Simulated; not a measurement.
# Sc_Ga (0) in a 72-atom cell of GaN (P6_3mc), part 2 of 2

Aim: the structure, spin and electronic states of Sc_Ga in GaN (P6_3mc) with charge 0. The model is a cell of 72 host atoms with 1 Ga taken out and 1 Sc put in.

Plane-wave PAW DFT, r2SCAN; relaxation and single points of a defect supercell.

So far: Set-up; Geometry, r2SCAN.

### Step 2. Geometry, r2SCAN (continued)

Level of this step: plane-wave PAW DFT, r2SCAN; relaxation of all atoms of a defect supercell; PAW set soft_1.

The steps of the relaxation:

```csv
step,energy less that of the first step (eV),largest force component (eV/Å)
1,0.0000,3.5027
2,-1.7429,1.1758
3,-2.0485,1.4746
4,-2.2013,0.0797
5,-2.2030,0.0219
6,-2.2026,0.0398
7,-2.2031,0.0017
```

Relaxation step 6 was tried and not accepted.

The atoms that moved most (Å, from the sites as typed, ahead of the random displacement, the mean shift of all atoms taken out):

```csv
atom,dx,dy,dz,length
N35,0.092,-0.054,-0.039,0.114
N43,-0.007,0.104,-0.039,0.112
N11,-0.094,-0.046,-0.040,0.111
N40,0.004,-0.002,0.090,0.090
Ga33,0.028,-0.016,-0.022,0.039
Ga37,0.011,-0.006,0.028,0.031
Ga9,-0.021,-0.013,-0.019,0.031
Ga41,0.001,0.024,-0.019,0.031
```

The largest force component ends at 0.0017 eV/Å, within the tolerance of 0.02 eV/Å. The energy fell by 2.20 eV, counted from the randomly displaced start.

Neighbours of Sc34 at the end:

```csv
atom,distance (Å)
N35,2.044
N11,2.053
N43,2.053
N40,2.067
N36,3.180
Ga41,3.189
Ga9,3.189
Ga33,3.189
Ga58,3.197
Ga26,3.198
Ga2,3.203
Ga66,3.204
Ga42,3.211
Ga10,3.211
Ga37,3.223
Ga13,3.225
```

### Step 3. Levels and charges at this geometry

Defect states can disperse in a cell of this size, so the energy is taken again at a 2×2×2 shifted mesh, on the relaxed structure. This run also reports how far each state near the gap is spread.

The sampling is now a 2×2×2 shifted mesh.

The input, q0.point/input.yaml:

```yaml
crystal:
  checkpoint: "../q0.relax.run"
  host: checkpoint
basis:
  ecutwfc: 500
  xc_grid: 2
hamiltonian:
  xc: r2scan
  pseudopotentials: { kind: paw, paw: { folder: soft_1 } }
kpoints:
  mp_grid: { grid: [2, 2, 2], shift: [0.5, 0.5, 0.5] }
scf:
  occupations: { method: fermi_dirac, width: 0.01 }
  max_iter: 80
output:
  forces: true
  eigenvalues: true
  charged_corrections:
    epsilon: [5.83, 5.83, 6.02]
    static_epsilon: [10.1, 10.1, 11.19]
    defect_position: [0.444444, 0.555556, 0.499553]
  eigenstates: { localisation: true }
  populations: true
  band_densities: [{ bands: [v1, v1] }, { bands: [c1, c1] }]
  write_density: true
  write_potential: true
  volumetric_format: npy
  elf: true
checkpoint:
  read: "../q0.relax.run"
  write: "../q0.point.run"
  compress: false
  write_wavefunctions: false
  write_every: 100000
```

Run with:

```sh
$ dft run input.yaml --threads 4 --pin off --max-ram 15073MiB --backend cpu --events-out ev --progress --plain --runs-dir out
```

Numbers of over 12 decimals in the logs are rounded to 6 here.

What it wrote:

```text
[...]
crystal.checkpoint: the structure is that of <dir>, a `relax` run, at its step 7: its result, under r2scan at a charge of 0 e; 72 atoms read, 0 with a starting moment; crystal.structure_sha256 for this input is
[...]
Crystal: 72 atoms, lattice volume = 818.845 Å³
Basis set: ecut = 500 eV, 20899 PW (Γ), exchange–correlation on 144×144×160 points (8 copies of the dense FFT grid, shifted against one another)
Bands: 395, of which v1, the nominal top of the filled ones, is band 323 counted from 1 (322 counted from 0)
Symmetry: 1 space group operations
[...]
k-points: 4 of 8 (time reversal used)
[...]
Stability of the state it starts from, as read at its close in the unpolarized treatment: not read negative (Ritz values of 1 − χ₀K, real part plus size of imaginary part, from 0.99 to 1.4, by its mixing steps under no symmetry)
[...]
SCF iter   7: F=-148702.312948 eV  HF=-148702.312948 eV  |F-HF|=2.03e-8  |Δ(HF+E_count)|=   6.15e-8  Δρ=3.56e-6  dr2=8.05e-8  dr2_τ=1.14e-8  ethr=1.55e-11  ⟨swp⟩=5.2  Hψ=9732  notcnv=0
SCF 1 converged in 7 iterations: F = -148702.312948 eV  dr2 = 8.05e-8
[...]
SCF converged after 7 iterations
Free energy (F): -148702.312948 eV
[...]
Internal energy: -148702.312948 eV  (E = F + TS)
E sigma→0 (E₀):  -148702.312948 eV
Fermi energy:    11.090436 eV
[...]
--- Forces (eV/Å), atoms counted from 1 ---
  atom   1  Ga    -0.01014918     0.00266409     0.00513498
  atom   2  Ga     0.02196150     0.03067600     0.00353438
  [... 8 atoms left out ...]
  atom  11  N      0.06315213    -0.07053584     0.04374824
  [... 1 atom left out ...]
  atom  13  Ga     0.00216544     0.00417678     0.00287619
  [... 12 atoms left out ...]
  atom  26  Ga     0.01216584     0.00420291     0.00211511
  [... 7 atoms left out ...]
  atom  34  Sc    -0.10652526     0.06329540    -0.07463262
  atom  35  N      0.04121762    -0.02020128    -0.01550490
  atom  36  N     -0.01588200     0.01142186     0.01274885
  [... 3 atoms left out ...]
  atom  40  N     -0.01272423     0.00323577     0.02275586
  [... 2 atoms left out ...]
  atom  43  N      0.09769776    -0.02479201     0.04054697
  [... 14 atoms left out ...]
  atom  58  Ga    -0.00024097    -0.01582672     0.00154213
  [... 14 atoms left out ...]
  max |Σ_I F_I| component: 8.63e-3 eV/Å
--- Band table (eV) ---
[...]
[... further k-points left out ...]
--- Löwdin populations: 72 sites ---
  site symbol       q [e]
     0     Ga     12.1493
     1     Ga     12.1669
  [... 8 atoms left out ...]
    10      N      5.8230
  [... 1 atom left out ...]
    12     Ga     12.1678
  [... 12 atoms left out ...]
    25     Ga     12.1666
  [... 7 atoms left out ...]
    33     Sc      9.8878
    34      N      5.8219
    35      N      5.8238
  [... 3 atoms left out ...]
    39      N      5.8252
  [... 2 atoms left out ...]
    42      N      5.8230
  [... 14 atoms left out ...]
    57     Ga     12.1666
  [... 14 atoms left out ...]
  spilling = 0.001763 (of n_electrons = 646.000000)
--- Band densities, each state counted as filled ---
  window                                       electrons  max residual (eV)  cut levels
  bands: [v1, v1]                               2.000000             1.3e-9           0
  bands: [c1, c1]                               2.000000             3.1e-5           0
```

It took 3.5 min on 4 threads of Arm Neoverse V1, shared host; peak memory 7.2 GiB; 14 min of CPU time.

Reading the cycles: dr2 is the Hartree energy of the density residual (eV), the measure of convergence; HF is the Harris–Foulkes estimate of the energy, which meets the free energy F at convergence.

Under r2SCAN at a 2×2×2 shifted mesh the largest force component on this structure is 0.11 eV/Å, so it isn't at rest in these settings.

States next to the filling edge at the first k-point, on the run's own zero (eigenstates.tsv). The participation number counts the atoms that a state is spread over, of 72; bands count from 0.

```csv
spin,band,energy (eV),occupation,participation,largest share on,share
both,317,8.872,2.00,46.1,N39,0.05
both,318,8.938,2.00,38.7,N51,0.06
both,319,8.953,2.00,42.8,N44,0.04
both,320,9.000,2.00,36.1,N35,0.07
both,321,9.171,2.00,47.9,N51,0.03
both,322,9.210,2.00,47.8,N60,0.03
both,323,13.416,0.00,69.2,N24,0.02
both,324,14.074,0.00,19.4,Sc34,0.20
both,325,14.184,0.00,37.1,Sc34,0.11
both,326,14.238,0.00,27.8,Sc34,0.16
both,327,14.290,0.00,9.2,Sc34,0.31
```

Under r2SCAN at the first k-point of a 2×2×2 shifted mesh, the highest filled state is spread over 48 of 72 atoms, and the lowest empty one, 4.21 eV above it, is spread over 69 of 72 atoms.

Löwdin populations of the atoms near the centre, and their excess over far atoms of the same element, which can also hold differences between inequivalent host sites (the log counts sites from 0):

```csv
atom,distance from the centre (Å),electrons,excess
Sc34,0.02,9.888,-
N40,2.04,5.825,0.005
N11,2.05,5.823,0.002
N35,2.05,5.822,0.001
N43,2.06,5.823,0.002
Ga26,3.20,12.167,0.018
Ga2,3.20,12.167,0.019
Ga13,3.20,12.168,0.020
```

Smooth density of the highest filled band in the ac plane at fractional y = 0.556, through the centre, with atoms of Ga and N and Sc within 0.45 Å of it.

Ten steps, logarithmic in the rise over the least value, from '_' (0.00 × 1e-2 Å⁻³) to '@' (3.67 × 1e-2 Å⁻³), each cell a mean:
```
==--++**----==++++==::==++----==++++==--++**----++++++
++--..__..--++**++==::____..--++****==::..__..--++****
--::______::--====--..______::--====--..____..::======
..__________........__________........__________..::::
________....______________..________________....______
::------==--::....::--::--==--..__..::--::--==--::....
==######%%**==....==**####%%++--..::==######%%**--..::
++%%@@%%@@**==....==##%%##%%++--..::++%%@@%%@@**==..::
--++**==++==::__..--====--==--::__..--++**==++==::__..
..::::......____..::--::__::::..____..::::__....______
____......______..::--==------....______......________
::::**##==......::::++****++==--::::..::++##==::::::::
==::==++::::--------==++++++========--::==++----==++++
==::..__..----------::....----======--::____..--++++++
::..____..::--::::....____..::------::..____..::--====
____________....________________....____________......
....____....______....____....______________....______
--------++==::....--==----++==--....--------++==::....
++##%%##@@##==..::++##%%##@@##==..::++##%%##@@##==..::
**%%@@@@@@##==..::++%%@@@@@@##==..::++%%@@@@@@##==..::
==**##++**++--....==****==**==::__::==****==**++--__..
::--::........____..::..__....______..::::__....______
____..::..____....____..::..____....____..::..____....
::--**##++::::----::--**##++::::----::--**##++::::----
```
Columns run along a (9.5 Å), rows up along c (10.4 Å). Atoms in or near the plane, at fractional coordinates: Ga at (0.11, 0.50), N at (0.11, 0.19), Ga at (0.11, 0.00), N at (0.11, 0.69), Sc at (0.45, 0.50), N at (0.45, 0.19), Ga at (0.44, 0.00), N at (0.45, 0.70), Ga at (0.78, 0.50), N at (0.78, 0.19), Ga at (0.78, 0.00), N at (0.78, 0.69).

Smooth density of the lowest empty band in the ac plane at fractional y = 0.556, through the centre, with atoms of Ga and N and Sc within 0.45 Å of it.

Values in units of 1e-2 Å⁻³, 13 rows by 16 columns, each cell a mean:
```
 0.1  0.1  0.1  0.1  0.1  0.1  0.2  0.1  0.2  0.1  0.1  0.1  0.1  0.2  0.1  0.1
 0.1  0.2  0.2  0.1  0.1  0.1  0.1  0.1  0.1  0.1  0.1  0.1  0.2  0.2  0.1  0.1
 0.2  0.1  0.1  0.2  0.3  0.1  0.1  0.1  0.1  0.3  0.3  0.1  0.1  0.1  0.3  0.4
 0.2  1.8  1.5  0.1  0.2  0.1  1.1  2.1  0.3  0.2  0.2  0.5  2.2  0.9  0.1  0.2
 0.1  1.3  1.1  0.1  0.2  0.1  0.3  0.4  0.1  0.1  0.1  0.4  1.5  0.6  0.1  0.1
 0.2  0.2  0.2  0.3  0.2  0.2  0.2  0.2  0.1  0.1  0.2  0.2  0.1  0.2  0.2  0.2
 0.2 -0.2 -0.1  0.2  0.1  0.1  0.4  0.6  0.2  0.1  0.1  0.2 -0.4  0.1  0.1  0.1
 0.1  0.2  0.2  0.1  0.0  0.1  0.1  0.2  0.1  0.0  0.0  0.1  0.2  0.2  0.1  0.1
 0.2  0.1  0.1  0.1  0.2  0.2  0.1  0.1  0.2  0.2  0.2  0.1  0.1  0.1  0.2  0.2
 0.1  0.4  0.4  0.1  0.4  0.2  0.3  0.7  0.1  0.3  0.3  0.1  0.5  0.2  0.2  0.4
 0.2  2.2  1.8  0.1  0.2  0.1  1.5  2.8  0.5  0.1  0.1  0.6  2.6  1.2  0.1  0.1
 0.1  0.3  0.3  0.1  0.2  0.1  0.2  0.4  0.1  0.2  0.2  0.1  0.3  0.2  0.1  0.2
 0.3 -0.1  0.0  0.2  0.1  0.2  0.2 -0.3  0.3  0.2  0.2  0.3 -0.3  0.2  0.2  0.1
```
Columns run along a (9.5 Å), rows up along c (10.4 Å). Atoms in or near the plane, at fractional coordinates: Ga at (0.11, 0.50), N at (0.11, 0.19), Ga at (0.11, 0.00), N at (0.11, 0.69), Sc at (0.45, 0.50), N at (0.45, 0.19), Ga at (0.44, 0.00), N at (0.45, 0.70), Ga at (0.78, 0.50), N at (0.78, 0.19), Ga at (0.78, 0.00), N at (0.78, 0.69).

ELF in the ac plane at fractional y = 0.556, through the centre, with atoms of Ga and N and Sc within 0.45 Å of it. It is the smooth field of the valence electrons, not physical close to the nuclei.

Ten even steps from '0' (0.03) to '9' (0.80), each cell a mean:
```
310002577410002577410002577
521123677521123677521123677
311112465311112465311112565
100001222100000122100001232
123331111135542111123331111
378885222489996222378885222
697598412696488412697598422
795289512796489412795289412
589997301589997311589997301
245653100124432000245653100
111111110046662001121111111
210002352275275144210002354
310002586266474377310002577
521123687226851487521123677
311112566300101465311112565
100001232100001232100001232
123321111124432111123321111
378885222379986222378885222
697698412697598422698698422
795289412795289412795289512
599997301589997301589997301
245653100245553100245653100
121111111111011111121111111
210002354210002354210002354
```
Columns run along a (9.5 Å), rows up along c (10.4 Å). Atoms in or near the plane, at fractional coordinates: Ga at (0.11, 0.50), N at (0.11, 0.19), Ga at (0.11, 0.00), N at (0.11, 0.69), Sc at (0.45, 0.50), N at (0.45, 0.19), Ga at (0.44, 0.00), N at (0.45, 0.70), Ga at (0.78, 0.50), N at (0.78, 0.19), Ga at (0.78, 0.00), N at (0.78, 0.69).

### Step 4. What came out

* charge: 0
* total moment: none, the run has no spin polarisation
* energy gained in the first finished relaxation of this state as set up: 2.20 eV, from the randomly displaced start
* largest displacement from the ideal sites: 0.11 Å
* neighbours of Sc34: N 2.04, N 2.05, N 2.05, N 2.07, N 3.18, Ga 3.19, Ga 3.19, Ga 3.19, Ga 3.20, Ga 3.20, Ga 3.20, Ga 3.20, Ga 3.21, Ga 3.21 Å
* move of Sc34 off its site: 0.03 Å
* highest filled state at the first k-point: spread over 48 of 72 atoms
* lowest empty state at the first k-point: 4.21 eV above it, spread over 69 of 72 atoms

In words: At charge 0 the cell relaxes by 2.20 eV from its start (a figure that depends in part on that start) in its first finished relaxation; after the last one (r2SCAN) atoms stand up to 0.11 Å from the ideal sites; at the first k-point the highest filled state is spread over 48 of 72 atoms and the lowest empty one lies 4.21 eV above it. place-levels (r2SCAN) holds charge 0 at 0 μB, and puts (0/−1) at 2.37 eV (with band filling) above the valence top, with a gap of 2.35 eV. The energy fell by 2.203 eV from the randomly displaced start; against the sites as typed, N35 ends farthest off, by 0.11 Å, once the mean shift is taken out. Keep in mind: r2SCAN makes the gap too small and tends to spread out bound carriers; force components of up to 0.11 eV/Å remain in a run at the final settings.

[Logs are printed without paths, hosts, clocks, repeated set-up lines and the standing remarks that a program may print on its own settings, such as how far it seeks lower states.]

[Hosts, paths, dates, database ids (printed as entryN), source tags and the programs' standing remarks are cut or masked in the printed files.]

[A defect's name tells the site on which it was built; relaxed atoms can leave that site.]

[For some hosts the program warned that the k-mesh of the response run may be too coarse for force constants and the static dielectric constant; such warnings are not shown here.]
